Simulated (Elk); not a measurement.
# GaAs: convergence and level of theory in optics

Aim: to see which settings the spectrum of GaAs depends on, and what each costs.

Calculated with Elk 11.2.3 (patched build); DFT, PBE, all-electron APW+lo, Dirac cores, scalar-relativistic bands, independent-particle optical response without local fields.

Report form: the programs' logs are mostly left out.

## Step 1: Set-up

It takes space group F-43m (No. 216, cubic). Conventional cell: a = 5.654 Å, b = 5.654 Å, c = 5.654 Å, α = 90.00°, β = 90.00°, γ = 90.00°. Nearest to As lie 4 Ga at 2.45 Å. Nearest to Ga lie 4 As at 2.45 Å. Farther neighbours are not listed.

## Step 2: Ground state

First the ground state: is it a metal or has it a gap?

This step: DFT, PBE, all-electron APW+lo, Dirac cores, scalar-relativistic bands, ground state (Elk 11.2.3 (patched build)).

Contents of elk.in:

```
tasks
  0
  120

xctype
  20

nempty
  14

lorbcnd
  .true.

rgkmax
  7.0

swidth
  0.0018375

maxscl
  100

epsengy
  1e-05

sppath
  './'

avec
  0.000000000000 5.341972295398 5.341972295398
  5.341972295398 0.000000000000 5.341972295398
  5.341972295398 5.341972295398 0.000000000000

atoms
  2
  'As.in'
  1
  0.750000000000 0.750000000000 0.750000000000   0.000 0.000 0.000
  'Ga.in'
  1
  0.000000000000 0.000000000000 0.000000000000   0.000 0.000 0.000

ngridk
  11 11 11
```

Started as:

```console
> OMP_NUM_THREADS=4 elk
```

Elapsed: 35 s, on 4 threads of Intel Xeon at 2.70GHz, shared host; peak memory 0.11 GiB.

Numbers from this step:

- total energy: -4205 Ha
- Fermi energy: 5.081 eV
- DOS at the Fermi level: 7.44e-4 states/eV/cell
- gap on the k-mesh: 0.5171 eV
- direct gap on the mesh: 0.5171 eV

There is a gap, 0.52 eV on this mesh (points off the mesh can give less), so no carriers' term is needed.

## Step 3: Independent particles

The spectrum is a sum over vertical transitions between filled and empty bands at the fixed density, so many empty bands are needed.

This step: DFT, PBE, all-electron APW+lo, Dirac cores, scalar-relativistic bands, independent-particle optical response without local fields (Elk 11.2.3 (patched build)).

Changes to elk.in since step 2:

```diff
@@ -1,4 +1,6 @@
 tasks
-  0
-  120
+  121
+
+optcomp
+  1 1
 
@@ -17,9 +19,7 @@
 swidth
-  0.0018375
+  0.0055124
 
-maxscl
-  100
-
-epsengy
-  1e-05
+wplot
+  400 100 0
+  0.0 0.80849
```

Started as:

```console
> OMP_NUM_THREADS=4 elk
```

Elapsed: 3.7 s, on 4 threads; peak memory 0.03 GiB; 14 s of CPU time.

This step gave:

* electronic dielectric constant ε∞, mean over x, y and z (by symmetry where fewer were run): 19.02
* centre of weight of the strongest loss peak in the window: 16.18 eV

The Im ε, E ∥ x has structure finer than the step of the table below, so its rows give means over 0.5 eV, whole bins alone (the curve runs from 0 to 21.9 eV). Peaks (eV: height): 0.50: 9.36, 2.15: 17.3, 4.13: 27.9, 4.90: 19.2.

Sum at mesh points, not converged in k; values under the direct gap are tails of Lorentzian lines. Table of Im ε, E ∥ x by photon energy; means over each step:

```csv
photon energy (eV),"Im ε, E ∥ x"
0.5,5.89
1.0,1.87
1.5,4.54
2.0,11.1
2.5,10.1
3.0,11.8
3.5,12.3
4.0,23.8
4.5,14.6
5.0,16.4
5.5,9.60
6.0,6.70
6.5,5.82
7.0,4.78
7.5,2.88
8.0,2.68
8.5,2.15
9.0,2.03
9.5,1.73
10.0,1.21
10.5,1.09
11.0,0.963
11.5,0.736
12.0,0.604
12.5,0.549
13.0,0.487
13.5,0.423
14.0,0.406
14.5,0.312
15.0,0.304
15.5,0.300
16.0,0.273
16.5,0.252
17.0,0.264
17.5,0.242
18.0,0.216
18.5,0.239
19.0,0.222
19.5,0.225
20.0,0.222
20.5,0.219
21.0,0.175
21.5,0.153
```

## Step 4: RPA with local fields

The induced potential is part of this response.

This step: DFT, PBE, all-electron APW+lo, Dirac cores, scalar-relativistic bands, RPA, optical limit (Elk 11.2.3 (patched build)).

Changes to elk.in since step 3:

```diff
@@ -1,3 +1,9 @@
 tasks
-  121
+  320
+
+fxctype
+  1
+
+gmaxrf
+  2.2
```

Started as:

```console
> OMP_NUM_THREADS=4 elk
```

Elapsed: 17 min, on 4 threads; peak memory 0.13 GiB.

This step gave:

```
electronic dielectric constant ε∞, mean over x, y and z (by symmetry where fewer were run) : 17.63
centre of weight of the strongest loss peak in the window                                  : 15.61 eV
```

The runs together. The Im ε by photon energy; read off at these points:

```csv
photon energy (eV),base run,RPA with local fields
0.00,0,-
0.50,9.35,9.27
1.00,1.55,1.47
1.50,5.67,5.29
2.00,11.6,10.4
2.15,17.1,16.0
2.50,9.70,8.78
3.00,12.1,10.6
3.50,11.2,9.16
4.00,25.8,19.9
4.13,27.8,23.3
4.18,26.8,23.5
4.50,12.0,10.4
4.90,19.2,15.9
5.00,18.4,17.0
5.50,9.03,8.08
6.00,6.13,5.88
6.50,5.72,5.21
7.00,5.05,5.41
7.50,2.97,3.10
8.00,2.84,2.71
8.50,2.00,1.83
9.00,1.91,1.90
9.50,1.81,1.98
10.00,1.21,1.29
10.50,1.05,1.07
11.00,0.976,1.10
11.50,0.757,0.859
12.00,0.596,0.692
12.50,0.563,0.610
13.00,0.499,0.503
13.50,0.413,0.439
14.00,0.429,0.446
14.50,0.294,0.356
15.00,0.286,0.312
15.50,0.299,0.317
16.00,0.274,0.335
16.50,0.260,0.301
17.00,0.266,0.298
17.50,0.245,0.303
18.00,0.222,0.275
18.50,0.252,0.303
19.00,0.222,0.284
19.50,0.223,0.239
20.00,0.213,0.249
20.50,0.227,0.251
21.00,0.179,0.204
21.50,0.150,0.172
```

ε∞ goes from 19.0 to 17.6 and the centre of weight of the strongest loss peak goes from 16.2 to 15.6 eV, at 27 times the base run's time with the bands' step included (this step alone took 17 min, against 3.7 s).

## Step 5: ALDA kernel

The adiabatic LDA kernel adds short-range exchange and correlation to the response; in crystals it binds no excitons.

This step: DFT, PBE, all-electron APW+lo, Dirac cores, scalar-relativistic bands, linear-response TDDFT with the ALDA kernel, optical limit (Elk 11.2.3 (patched build)).

Changes to elk.in since step 4:

```diff
@@ -4,3 +4,3 @@
 fxctype
-  1
+  3
```

Started as:

```console
> OMP_NUM_THREADS=4 elk
```

It took 14 min on 4 threads; peak memory 0.14 GiB.

Numbers from this step:

| Property | Result |
| --- | --- |
| electronic dielectric constant ε∞, mean over x, y and z (by symmetry where fewer were run) | 18.36 |
| centre of weight of the strongest loss peak in the window | 15.74 eV |

The Im ε has structure finer than the step of the table below, so its rows give means over 0.5 eV, whole bins alone (the curve runs from 0.0550 to 21.9 eV). Peaks (eV: height): RPA with local fields 0.50: 9.29, 2.15: 16.1, 4.18: 23.5, 5.01: 17.0; ALDA kernel 0.50: 9.42, 2.15: 17.1, 4.13: 25.1, 4.95: 17.6.

The runs together. Table of Im ε by photon energy; means over each step:

```csv
photon energy (eV),RPA with local fields,ALDA kernel
0.5,5.84,5.92
1.0,1.79,1.86
1.5,4.24,4.49
2.0,10.2,10.9
2.5,9.24,9.91
3.0,10.4,11.4
3.5,10.1,11.3
4.0,19.2,21.1
4.5,12.8,13.3
5.0,14.8,15.2
5.5,8.91,8.71
6.0,6.35,6.22
6.5,5.26,5.30
7.0,4.97,4.79
7.5,2.97,2.83
8.0,2.59,2.51
8.5,1.99,1.97
9.0,1.99,1.97
9.5,1.89,1.83
10.0,1.33,1.27
10.5,1.13,1.11
11.0,1.09,1.05
11.5,0.850,0.799
12.0,0.689,0.644
12.5,0.592,0.562
13.0,0.501,0.483
13.5,0.444,0.429
14.0,0.431,0.421
14.5,0.367,0.355
15.0,0.326,0.318
15.5,0.321,0.319
16.0,0.334,0.319
16.5,0.300,0.291
17.0,0.302,0.298
17.5,0.300,0.290
18.0,0.273,0.259
18.5,0.295,0.282
19.0,0.280,0.264
19.5,0.243,0.238
20.0,0.253,0.245
20.5,0.245,0.238
21.0,0.201,0.196
21.5,0.176,0.173
```

Against “RPA with local fields”: ε∞ goes from 17.6 to 18.4 and the centre of weight of the strongest loss peak goes from 15.6 to 15.7 eV, at about the same cost with the bands' step included (this step alone took 14 min, against 17 min).

## Step 6: Runs side by side

Times include the step that made the bands; memory is that of the last step alone.

Times are for 4 threads of Intel Xeon at 2.70GHz, shared host. The runs compared:

```csv
no.,run,"electronic dielectric constant ε∞, mean over x, y and z (by symmetry where fewer were run)",centre of weight of the strongest loss peak in the window (eV),time,memory (GiB)
1,independent particles,19.02,16.18,38 s,0.03
2,RPA with local fields,17.63,15.61,17 min,0.13
3,ALDA kernel,18.36,15.74,15 min,0.14
```

## Step 7: What came out

```yaml
electronic_dielectric_constant_eps_infinity_mean_over_x_y_and_z_by_symmetry_where_fewer_were_run_independent_particles: 19.0
centre_of_weight_of_the_strongest_loss_peak_in_the_window_first_axis: 16.2 eV
```

In words: ε∞ moves most in “RPA with local fields” (-7 %) and “ALDA kernel, local fields included” (-3 %). On the mesh the gap is 0.52 eV and the least direct gap 0.52 eV. Across the runs of step 6 the electronic dielectric constant ε∞, mean over x, y and z (by symmetry where fewer were run) runs from 17.6 (RPA with local fields) to 19.0 (independent particles), while the wall time spans a factor of 27. In the base spectrum excitons and phonon-assisted transitions are missing, and so are local fields; PBE gaps are as a rule too small, which pulls the onset down and ε∞ up. In the base run the sum runs over mesh points 0.17 Å⁻¹ apart with no interpolation, so peaks are partly noise of the mesh; over so small a direct gap single mesh points weigh heavily, so ε∞, n and their changes from run to run can be far off.

[Machine, clock and banner lines and Python warnings are left out of the logs.]

[Logs are printed without paths, hosts, clocks, repeated set-up lines and the standing remarks that a program may print on its own settings, such as how far it seeks lower states.]

[Hosts, paths, dates, database ids (printed as entryN), source tags and the programs' standing remarks are cut or masked in the printed files.]
